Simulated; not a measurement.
## MgO (Periclase, Fm-3m): heat capacity C_V against temperature, fitted and tested on a withheld row

The database entry behind the starting cell differs from later determinations by our own check (about 0.1 % long), so it need not match the best structure at ambient conditions.

System: MgO (Periclase, Fm-3m), 1 Mg and 1 O in the cell. Cell as run: a = 2.980, b = 2.980, c = 2.980 Å, angles 60.0, 60.0, 60.0°, 2 atoms. From the study “MgO (Periclase, Fm-3m): from the cell to its phonons”.

Method: DFT PBEsol, scalar-relativistic, plane waves, PAW. Settings shared by all rows: cutoff 420 eV, 8×8×8 k-mesh, 4×4×4 q-mesh, fixed occupations. Without the field, the optical modes at Γ form one degenerate level at 388 cm⁻¹. With the macroscopic field of the longitudinal modes the top of the zone-centre spectrum lies at 692 cm⁻¹, against 388 cm⁻¹ without it. These are harmonic frequencies at zero temperature: anharmonic shifts, linewidths and thermal expansion are left out.

Harmonic thermodynamic functions per atom, from the density of states. Interpolated from a 4×4×4 q mesh.

Results; the value marked ? is withheld:

| temperature (K) | heat capacity C_V (J/mol-atom/K) |
| --- | --- |
| 0 | 0.00 |
| 50 | 0.47 |
| 100 | 4.23 |
| 200 | 13.71 |
| 300 | 18.68 |
| 400 | 21.08 |
| 500 | 22.36 |
| 600 | ? |
| 700 | 23.57 |
| 800 | 23.88 |
| 900 | 24.10 |
| 1000 | 24.26 |

**Question.** What heat capacity C_V should the row at temperature = 600 K hold? Fit a suitable law to the other rows.

**Law.** At high temperature the harmonic heat capacity approaches 3R as C_V = 3R (1 − Θ²/20T²), a straight line in 1/T², with Θ the second-moment Debye temperature. Only rows above 0.85 × 3R are used. In symbols, C_V = c0 + c1 (10⁴/T²), with heat capacity C_V in J/mol-atom/K.

**Fit.** Least squares on 5 rows: the means are 0.0196758 for 10⁴/T² and 23.634 for the value; the sums about the means are Sxx = 5.7737e-4 and Sxy = -0.0364091. So c1 = Sxy/Sxx = -63.0608 and c0 = 23.634 − c1 × 0.0196758 = 24.8748.

```
temperature (K)    10⁴/T²  computed     fit  computed − fit
            500      0.04     22.36  22.352           0.008
            700  0.020408     23.57  23.588          -0.018
            800  0.015625     23.88  23.889          -0.009
            900  0.012346     24.10  24.096           0.004
           1000      0.01     24.26  24.244           0.016
```

The intercept, 24.87, stands against 3R = 24.94 J/(mol K). From the slope, Θ = √(−20 × 10⁴ c1 / c0) = 712 K. The 1/T⁴ term that the line leaves out flattens the slope, so this Θ is somewhat low.

**Prediction.** At temperature = 600 K, 10⁴/T² = 0.027778, so the law predicts 23.123 J/mol-atom/K. The computed value is 23.10 J/mol-atom/K, 0.023 below the prediction (0.1 % of it). The row lies between fitted rows, so this is an interpolation. The miss is 1.9 times the rms residual of the fit, 0.012.

The run (DFPT phonons, PBEsol, MgO, 2 atoms, k-mesh 8×8×8, cutoff 420 eV, q-mesh 4×4×4) took 24 s on 4 threads of Intel Xeon Platinum 8259CL at 2.50GHz (Skylake/Cascade Lake), shared host.

[Logs are printed without paths, hosts, clocks, repeated set-up lines and the standing remarks that a program may print on its own settings, such as how far it seeks lower states.]

[Hosts, paths, dates, database ids (printed as entryN), source tags and the programs' standing remarks are cut or masked in the printed files.]
